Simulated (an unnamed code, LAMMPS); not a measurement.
**How settings change the result for liquid 56SiO2-24Al2O3-8MgO-8ZnO-4BeO (mol %) at 2000 K (82 atoms)**

One fixed geometry of liquid 56SiO2-24Al2O3-8MgO-8ZnO-4BeO (mol %) at 2000 K (82 atoms) is solved on a ladder of settings. A setting counts as converged where the r.m.s. difference of forces stays under 1 % of the r.m.s. force.

Calculated with the unnamed code; Kohn-Sham DFT, PBE, PAW (set soft_2), plane waves.

## Step 1: Set-up

The cell holds 82 atoms: 14 Si, 12 Al, 2 Mg, 2 Zn, 1 Be and 51 O. Its edges and angles: a = 10.248 Å, b = 10.248 Å, c = 10.248 Å, α = 90.0°, β = 90.0°, γ = 90.0°. 82 atoms (14 Si, 12 Al, 2 Mg, 2 Zn, 1 Be, 51 O) placed at random at 2.66 g/cm³, melted at 4000 K for 10 ps at fixed volume with the Morse and Coulomb pair potential with partial charges (Pedone, Malavasi, Menziani, Cormack and Segre, J. Phys. Chem. B 110, 11780 (2006)). Snapshot at the end of a hold of 10 ps at 2000 K and fixed volume.

Limits known from the start: The network of bonds at the start is that of the classical potential that made the cell, and needn't be the one that DFT or experiment would give. Only the Γ point is sampled in the main run, in a cell whose shortest periodic width is 10 Å.

## Step 2: The classical run that made the cell

A classical potential supplies the starting structure, since it reaches far longer times than DFT.

This step: classical MD, Morse and Coulomb pair potential with partial charges (Pedone, Malavasi, Menziani, Cormack and Segre, J. Phys. Chem. B 110, 11780 (2006)) (LAMMPS 22 Jul 2025 - Update 4).

The input, in.lmp:

```
# melt-quench of Si14Al12Mg2Zn2Be1O51
units metal
atom_style charge
boundary p p p
region box block 0 10.2477 0 10.2477 0 10.2477
create_box 6 box
mass 1 28.0850   # Si
mass 2 26.9815   # Al
mass 3 24.3050   # Mg
mass 4 65.3800   # Zn
mass 5 9.0122   # Be
mass 6 15.9990   # O
create_atoms 1 random 14 498050 NULL overlap 1.5 maxtry 2000
create_atoms 2 random 12 498057 NULL overlap 1.5 maxtry 2000
create_atoms 3 random 2 498064 NULL overlap 1.5 maxtry 2000
create_atoms 4 random 2 498071 NULL overlap 1.5 maxtry 2000
create_atoms 5 random 1 498078 NULL overlap 1.5 maxtry 2000
create_atoms 6 random 51 498085 NULL overlap 1.5 maxtry 2000
pair_style hybrid/overlay pedone 5.5 coul/long 8.0
pair_coeff * * coul/long
pair_coeff 1 6 pedone 0.340554 2.006700 2.100000 1   # Si-O
pair_coeff 2 6 pedone 0.361581 1.900442 2.164818 0.9   # Al-O
pair_coeff 3 6 pedone 0.038908 2.281000 2.586153 5   # Mg-O
pair_coeff 4 6 pedone 0.001221 3.150679 2.851850 1   # Zn-O
pair_coeff 5 6 pedone 0.239919 2.527420 1.815405 1   # Be-O
pair_coeff 6 6 pedone 0.042395 1.379316 3.618701 22   # O-O
set type 1 charge 2.4
set type 2 charge 1.8
set type 3 charge 1.2
set type 4 charge 1.2
set type 5 charge 1.2
set type 6 charge -1.2
kspace_style pppm 1.0e-4
neigh_modify delay 0 every 1 check yes
# [... 31 lines left out ...]
fix md all nvt temp 2000 300 0.2
run 1700 post no
unfix md
thermo 1666
fix md all npt temp 300 300 0.2 iso 0 0 2
run 5000 post no
unfix md
write_dump all custom glass.dump id type xs ys zs modify sort id
```

Started as:

```
lmp -in in.lmp -log none -nocite
```

Numbers of over 12 decimals in the logs are rounded to 6 here.

The program printed:

```text
LAMMPS (22 Jul 2025 - Update 4)
Created orthogonal box = (0 0 0) to (10.2477 10.2477 10.2477)
Created 14 atoms
Created 12 atoms
Created 2 atoms
Created 2 atoms
Created 1 atoms
Created 51 atoms
PPPM initialization ...
  G vector (1/distance) = 0.38803223
  grid = 12 12 12
  estimated relative force accuracy = 4.3976829e-05
   Step          Time           Temp          PotEng         Press         Density
         0   0              0             -1.6729102      543801.71      2.6559887
        90   0.18           0             -14.914717     -34452.242      2.6559887
Minimization stats:
  Stopping criterion = energy tolerance
  Energy initial, next-to-last, final =
     -1.67291021093854  -14.9135505954532  -14.9147167241521
  Force two-norm initial, final = 271.47918 2.011717
  Iterations, force evaluations = 90 130
   Step          Time           Temp          PotEng         Press         Density
[... 12 lines left out ...]
[... 1 line left out ...]
   Step          Time           Temp          PotEng         Press         Density
[... 5 lines left out ...]
   Step          Time           Temp          PotEng         Press         Density
[... 6 lines left out ...]
== T2000: mean square displacement over the hold 2.05 A^2
   Step          Time           Temp          PotEng         Press         Density
[... 12 lines left out ...]
   Step          Time           Temp          PotEng         Press         Density
[... 1 line left out ...]
     18326   36.652         319.6161      -15.036372     -6066.2191      2.7954362
     19992   39.984         291.4255      -15.032265      466.17906      2.8348419
     21658   43.316         296.86475     -15.025133      5685.5322      2.8494033
     22700   45.4           245.4265      -15.026093     -14503.929      2.7862279
```

## Step 3: Plane-wave single point

This run is the reference for what follows, at a cutoff of 420 eV.

The input, input.yaml:

```yaml
crystal:
  lattice:
    - [10.2477, 0.0, 0.0]
    - [0.0, 10.2477, 0.0]
    - [0.0, 0.0, 10.2477]
  atoms:
    - { symbol: Si, position: [0.63306, 0.3744, 0.9973] }
    - { symbol: Si, position: [0.43208, 0.296, 0.31425] }
    - { symbol: Si, position: [0.32693, 0.63122, 0.96479] }
    - { symbol: Si, position: [0.92473, 0.86615, 0.86561] }
    - { symbol: Si, position: [0.14751, 0.03748, 0.24123] }
    - { symbol: Si, position: [0.17971, 0.85336, 0.81611] }
    - { symbol: Si, position: [0.92016, 0.65128, 0.03107] }
    - { symbol: Si, position: [0.32679, 0.05401, 0.64167] }
    - { symbol: Si, position: [0.66004, 0.49094, 0.7071] }
    - { symbol: Si, position: [0.19478, 0.57184, 0.69599] }
    - { symbol: Si, position: [0.65287, 0.80221, 0.4177] }
    - { symbol: Si, position: [0.66392, 0.87656, 0.70314] }
    - { symbol: Si, position: [0.65567, 0.07822, 0.32134] }
    - { symbol: Si, position: [0.24248, 0.6793, 0.42034] }
    - { symbol: Al, position: [0.92811, 0.43231, 0.56315] }
    - { symbol: Al, position: [0.9547, 0.46057, 0.25971] }
    - { symbol: Al, position: [0.77688, 0.12076, 0.60744] }
    - { symbol: Al, position: [0.24176, 0.46172, 0.18168] }
    - { symbol: Al, position: [0.60938, 0.7208, 0.93294] }
    - { symbol: Al, position: [0.38186, 0.95566, 0.35071] }
    - { symbol: Al, position: [0.6623, 0.49436, 0.2895] }
    - { symbol: Al, position: [0.83574, 0.07628, 0.08128] }
    - { symbol: Al, position: [0.04361, 0.15429, 0.76429] }
    - { symbol: Al, position: [0.95993, 0.79084, 0.34065] }
    - { symbol: Al, position: [0.16421, 0.24885, 0.49933] }
    - { symbol: Al, position: [0.07827, 0.26813, 0.0379] }
    - { symbol: Mg, position: [0.60728, 0.15085, 0.865] }
    - { symbol: Mg, position: [0.46427, 0.5457, 0.49271] }
    - { symbol: Zn, position: [0.91772, 0.43198, 0.79504] }
    - { symbol: Zn, position: [0.4112, 0.34229, 0.74286] }
    - { symbol: Be, position: [0.37047, 0.30715, 0.03639] }
    - { symbol: O, position: [0.55959, 0.43429, 0.63158] }
    - { symbol: O, position: [0.67772, 0.02446, 0.70044] }
    - { symbol: O, position: [0.76538, 0.04273, 0.22397] }
    - { symbol: O, position: [0.1665, 0.18476, 0.65434] }
    - { symbol: O, position: [0.72333, 0.22359, 0.03419] }
    - { symbol: O, position: [0.35778, 0.31808, 0.18664] }
    - { symbol: O, position: [0.48618, 0.35124, 0.97666] }
    - { symbol: O, position: [0.86253, 0.31075, 0.64668] }
    - { symbol: O, position: [0.33802, 0.30237, 0.43819] }
    - { symbol: O, position: [0.0871, 0.46884, 0.68176] }
    - { symbol: O, position: [0.3349, 0.79296, 0.39698] }
    - { symbol: O, position: [0.27359, 0.5666, 0.31062] }
    - { symbol: O, position: [0.41707, 0.15062, 0.71511] }
    - { symbol: O, position: [0.57238, 0.92479, 0.35356] }
    - { symbol: O, position: [0.76034, 0.69624, 0.00898] }
    - { symbol: O, position: [0.66426, 0.45963, 0.12012] }
    - { symbol: O, position: [0.47121, 0.66609, 0.01781] }
    - { symbol: O, position: [0.28324, 0.61096, 0.55636] }
    - { symbol: O, position: [0.85889, 0.98306, 0.9512] }
    - { symbol: O, position: [0.80198, 0.82496, 0.76156] }
    - { symbol: O, position: [0.91413, 0.06845, 0.67142] }
    - { symbol: O, position: [0.06595, 0.37887, 0.17773] }
    - { symbol: O, position: [0.27406, 0.92154, 0.72329] }
    - { symbol: O, position: [0.79756, 0.54941, 0.66032] }
    - { symbol: O, position: [0.54331, 0.16639, 0.28403] }
    - { symbol: O, position: [0.00416, 0.25561, 0.89076] }
    - { symbol: O, position: [0.93428, 0.62833, 0.18351] }
    - { symbol: O, position: [0.82805, 0.463, 0.37377] }
    - { symbol: O, position: [0.9189, 0.49758, 0.96981] }
    - { symbol: O, position: [0.26714, 0.54858, 0.04656] }
    - { symbol: O, position: [0.67358, 0.40334, 0.84319] }
    - { symbol: O, position: [0.63009, 0.81826, 0.56088] }
    - { symbol: O, position: [0.23026, 0.26756, 0.99296] }
    - { symbol: O, position: [0.29986, 0.9954, 0.23241] }
    - { symbol: O, position: [0.99147, 0.75839, 0.92986] }
    - { symbol: O, position: [0.07515, 0.96513, 0.84242] }
    - { symbol: O, position: [0.25635, 0.77998, 0.92966] }
    - { symbol: O, position: [0.04326, 0.09944, 0.13353] }
    - { symbol: O, position: [0.53375, 0.4083, 0.33665] }
    - { symbol: O, position: [0.05573, 0.68143, 0.40633] }
    - { symbol: O, position: [0.377, 0.03298, 0.49837] }
    - { symbol: O, position: [0.59103, 0.59842, 0.79962] }
    - { symbol: O, position: [0.13417, 0.70981, 0.72291] }
    - { symbol: O, position: [0.73025, 0.11574, 0.45339] }
    - { symbol: O, position: [0.60907, 0.6438, 0.35792] }
    - { symbol: O, position: [0.15537, 0.12195, 0.37788] }
    - { symbol: O, position: [0.05404, 0.37302, 0.45018] }
    - { symbol: O, position: [0.30109, 0.56324, 0.81343] }
    - { symbol: O, position: [0.0633, 0.90369, 0.25899] }
    - { symbol: O, position: [0.80384, 0.79202, 0.38364] }
    - { symbol: O, position: [0.58859, 0.85339, 0.8434] }
kpoints:
  mp_grid: { grid: [1, 1, 1] }
hamiltonian:
  xc: pbe
scf:
  occupations: { method: gaussian, width: 0.025 }
output:
  forces: true
  stress: true
  populations: intrinsic
  dos:
    method: { smearing: { sigma: 0.08 } }
    de: 0.1
    projected: { site_lists: { Al: [Al], Be: [Be], Mg: [Mg], O: [O], Si: [Si] } }
  eigenvalues: true
  write_density: true
  write_potential: true
  volumetric_format: npy
```

Started as:

```
dft run input.yaml --threads 4 --pin off --max-ram 8192MiB --backend cpu --events-out ev --progress --plain --runs-dir out
```

The program printed:

```text
Engine: dft, aarch64-unknown-linux-gnu
Pseudopotentials: kind: paw
Pseudopotential: Si, paw, valence charge 4, recommended cutoff 420 eV (normal), Si.paw
Pseudopotential: Al, paw, valence charge 3, recommended cutoff 420 eV (normal), Al.paw
Pseudopotential: Mg, paw, valence charge 10, recommended cutoff 420 eV (normal), Mg.paw
Pseudopotential: Zn, paw, valence charge 12, recommended cutoff 420 eV (normal), Zn.paw
Pseudopotential: Be, paw, valence charge 2, recommended cutoff 420 eV (normal), Be.paw
Pseudopotential: O, paw, valence charge 6, recommended cutoff 420 eV (normal), O.paw
[... 5 lines on functional and potentials left out ...]
Crystal: 82 atoms, lattice volume = 1076.166 Å³
Basis set: ecut = 420 eV, 21079 PW (Γ), exchange–correlation on 144×144×144 points (8 copies of the dense FFT grid, shifted against one another)
Bands: 304, of which v1, the nominal top of the filled ones, is band 222 counted from 1 (221 counted from 0)
Symmetry: 1 space group operations
Space group: P1 (ITA 1), of the structure as read, at distance tolerance 1.0e-4 Å
k-points: 1
[... 13 lines on functional and potentials left out ...]
Initial density: superposition of atomic densities (neutral atoms: chi_scale 0, normalization atom), corrected by the library's trained network
Initial wavefunctions: pseudopotential atomic-orbital guess
Functional: x = pbe(κ = 0.804, μ = 0.219515), c = pbe(β = 0.066725)
SCF iter   1: F=—  HF=-54932.636324 eV  |F-HF|=—  |Δ(HF+E_count)|=         —  Δρ=4.51e-3  dr2=4.96e-1  ethr=1.77e-3  ⟨swp⟩=6.0  Hψ=1342  notcnv=0  defer=35
preconditioner: auto → Resta (q_TF=auto, 2.354 Å⁻¹)  ε∞=3.4  [insulator: Δε(μ)=1.314 eV  Ē_g=15.008 eV  σ=0.025 eV  W_gap=1.00  n_scr=250 (ndim 8)  ℏωp=23.4 eV  f_vac=0.126  D(μ)=0.00/eV (n_scr^D=0)  ε∞_Penn≈3.4]
SCF iter   2: F=—  HF=-54932.535688 eV  |F-HF|=—  |Δ(HF+E_count)|=   1.01e-1  Δρ=2.65e-3  dr2=1.34e-1  ethr=1.12e-4  ⟨swp⟩=2.0  Hψ=524  notcnv=0  defer=73
SCF iter   3: F=—  HF=-54932.507099 eV  |F-HF|=—  |Δ(HF+E_count)|=   2.86e-2  Δρ=1.36e-3  dr2=3.69e-2  ethr=3.02e-5  ⟨swp⟩=2.0  Hψ=405  notcnv=0  defer=73
SCF iter   4: F=—  HF=-54932.498739 eV  |F-HF|=—  |Δ(HF+E_count)|=   8.36e-3  Δρ=4.26e-4  dr2=2.33e-3  ethr=8.30e-6  ⟨swp⟩=2.0  Hψ=405  notcnv=0  defer=73
SCF iter   5: F=—  HF=-54932.499003 eV  |F-HF|=—  |Δ(HF+E_count)|=   2.65e-4  Δρ=3.14e-4  dr2=8.88e-4  ethr=5.25e-7  ⟨swp⟩=3.0  Hψ=557  notcnv=0  defer=73
SCF iter   6: F=—  HF=-54932.498886 eV  |F-HF|=—  |Δ(HF+E_count)|=   1.17e-4  Δρ=7.50e-5  dr2=6.86e-5  ethr=2.00e-7  ⟨swp⟩=2.0  Hψ=411  notcnv=0  defer=73
SCF iter   7: F=—  HF=-54932.500353 eV  |F-HF|=—  |Δ(HF+E_count)|=   1.47e-3  Δρ=4.60e-5  dr2=2.09e-5  ethr=1.54e-8  ⟨swp⟩=2.0  Hψ=445  notcnv=0  defer=73
SCF iter   8: F=—  HF=-54932.500357 eV  |F-HF|=—  |Δ(HF+E_count)|=   4.29e-6  Δρ=1.67e-5  dr2=3.32e-6  ethr=4.72e-9  ⟨swp⟩=2.0  Hψ=445  notcnv=0  defer=73
SCF iter   9: F=—  HF=-54932.500359 eV  |F-HF|=—  |Δ(HF+E_count)|=   1.91e-6  Δρ=7.16e-6  dr2=5.73e-7  ethr=7.49e-10  ⟨swp⟩=2.0  Hψ=403  notcnv=0  defer=73
SCF iter  10: F=—  HF=-54932.500359 eV  |F-HF|=—  |Δ(HF+E_count)|=   3.16e-7  Δρ=3.92e-6  dr2=1.52e-7  ethr=1.29e-10  ⟨swp⟩=2.0  Hψ=445  notcnv=0  defer=73
SCF iter  11: F=-54932.500359 eV  HF=-54932.500359 eV  |F-HF|=1.03e-8  |Δ(HF+E_count)|=   6.14e-8  Δρ=1.39e-6  dr2=2.50e-8  ethr=2.25e-11  ⟨swp⟩=19.0  Hψ=2744  notcnv=0
SCF 1 converged in 11 iterations: F = -54932.500359 eV  dr2 = 2.50e-8
  greatest PAW one-centre occupation: 1.000 electrons in one spin orbital (limit 2), on the Mg atom at site 27 (counted from 0), in its partial waves of l = 0
SCF converged after 11 iterations
Free energy (F): -54932.500359 eV
Harris-Foulkes:  -54932.500359 eV  (|F-HF|=1.03e-8)
Internal energy: -54932.500359 eV  (E = F + TS)
E sigma→0 (E₀):  -54932.500359 eV
Fermi energy:    4.681590 eV
--- Per-component energies (eV) ---
  E_band       = -2282.733252
  E_kinetic    = 10456.007801
  E_local      = -35439.689882  (includes V_loc(G=0)·N_el)
  E_nonlocal   = 4357.697009
  E_hartree    = 13610.685240
  E_xc         = -5399.745251
  E_vxc        = -6048.739216  (∫ρ·V_xc dr)
  E_paw        = -25210.769574  (= ΣΔE_a)
  E_vpaw       = -2829.504360  (= ΣTr[D̂ρ^β])
  E_aug_tail   = 0.128756  (compensation charges beyond the density's cutoff)
  E_ewald      = -17306.814459
  E_smearing   = -0.000000  (= −TS)
  E_closure    = 0.000000  (closes the sum)
  Σ components = -54932.500359   (vs F -54932.500359, Δ=0.00e0)
--- Forces (eV/Å), atoms counted from 1 ---
  atom   1  Si     6.32903543    -0.11001334     0.50176068
  atom   2  Si     2.72263204    -2.50905674     3.82112172
  atom   3  Si     9.26075945    14.43175207   -12.86727952
  atom   4  Si    -6.77087857     8.50547816    -4.69408445
  atom   5  Si    -2.59932719    -0.26064965     2.43895317
  atom   6  Si    -0.20289546    -6.07302283     0.10426965
  atom   7  Si    -5.45795867    -3.04515295    -3.21900891
  atom   8  Si    -2.66745731    -1.57163665     0.05622393
  atom   9  Si     7.94463940     7.39126652     9.29748845
  atom  10  Si     1.48158580     3.45556347     0.02677968
  atom  11  Si     1.69767392    -4.58046383    -6.17921451
  atom  12  Si     0.71088659    -3.98012090     3.96544253
  atom  13  Si     2.16161551    -2.69269800     3.21524081
  atom  14  Si    -6.54808813    -2.23926958    -2.76643842
[...]
atom  81  O     -0.58108105     1.32486864     0.15762221
  atom  82  O     -2.01403948     3.07276393    -1.95016949
  max |Σ_I F_I| component: 1.29e-4 eV/Å
--- Stress (GPa, compression-positive) ---
        5.429947       0.964255      -1.863832
        0.964252       4.525220      -4.935903
       -1.863835      -4.935897       8.760726
  P = ⅓ Tr σ = 6.2386 GPa (62.386 kbar)
--- Band table (eV) ---
  k-point 0: bands = ["-73.2567", "-71.6572", "-40.0733", "-40.0259", [... 288 levels ...], "13.5537", "13.5827", "13.6372", "13.6596", "13.6921", "13.7619", "13.8347", "13.8748", "13.9204", "13.9743", "14.0562", "14.1230"]
--- intrinsic populations: 82 sites ---
  site symbol       q [e]
     0     Si      2.3678
     1     Si      2.2715
     2     Si      2.2101
[...]
81      O      6.9678
  spilling = 0.000000 (of n_electrons = 444.000000)
```

Wall time 18 s (4 threads of Arm Neoverse V1, shared host); peak memory 1.3 GiB.

The run gave:

```
free energy                                      : -54932.5004 eV
free energy per atom                             : -669.9085 eV/atom
SCF cycles                                       : 11
pressure                                         : 6.239 GPa
r.m.s. force component                           : 3.306 eV/Å
longest force                                    : 21.44 eV/Å
Fermi energy                                     : 4.682 eV
gap (highest filled to lowest empty level) : 0.5905 eV
```

The r.m.s. force component of 3.3 eV/Å and the pressure of 6.2 GPa set the scale for the differences below.

(Part 1 of 4 ends here.)

[Logs are printed without paths, hosts, clocks, repeated set-up lines and the standing remarks that a program may print on its own settings, such as how far it seeks lower states.]

[Hosts, paths, dates, database ids (printed as entryN), source tags and the programs' standing remarks are cut or masked in the printed files.]
